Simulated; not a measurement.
### The energy per atom of CsNbN2 (Fd-3m)

The structure is cubic, space group Fd-3m (No. 227). The conventional cell has a = 8.862 Å, b = 8.862 Å, c = 8.862 Å, α = 90.00°, β = 90.00°, γ = 90.00°. Cs has 12 N at 3.67 Å and 4 Cs at 3.84 Å and 4 Nb at 3.84 Å nearest. Nearest to Nb lie 4 N at 1.92 Å. N has 2 Nb at 1.92 Å and 6 Cs at 3.67 Å nearest. Farther neighbours and most contacts between anions are not listed.

```
Cs Nb N
1.0
     0.00000    4.43086    4.43086
     4.43086    0.00000    4.43086
     4.43086    4.43086    0.00000
Cs Nb N
2 2 4
Direct
  0.75000 0.75000 0.75000
  0.50000 0.50000 0.50000
  0.25000 0.25000 0.25000
  0.00000 0.00000 0.00000
  0.12500 0.12500 0.12500
  0.62500 0.12500 0.12500
  0.12500 0.62500 0.12500
  0.12500 0.12500 0.62500
```

```
method                                                       : plane-wave PAW DFT, PBEsol; relaxation of a reference phase for chemical potentials; PAW set soft_1
program                                                      : unnamed code
settings                                                     : cutoff 420 eV, 5×5×5 k-mesh, smearing width 0.01 eV, PAW set soft 1
cost                                                         : 1 run, 4.3 s in all on 4 threads of Arm Neoverse V2, shared host (the runs of this entry)
formation energy from Cs (bcc), Nb (bcc) and N (N2 molecule) : -0.858 eV/atom
volume per atom, start and end                               : 22.50 and 21.75 Å³
cell vectors at the end, lengths                             : 6.266, 6.266, 6.266 Å
```

The cell shrank by 3.3 % in volume. The energy per atom is on the program's own zero and has a meaning only in differences between runs alike.

[Logs are printed without paths, hosts, clocks, repeated set-up lines and the standing remarks that a program may print on its own settings, such as how far it seeks lower states.]

[Hosts, paths, dates, database ids (printed as entryN), source tags and the programs' standing remarks are cut or masked in the printed files.]
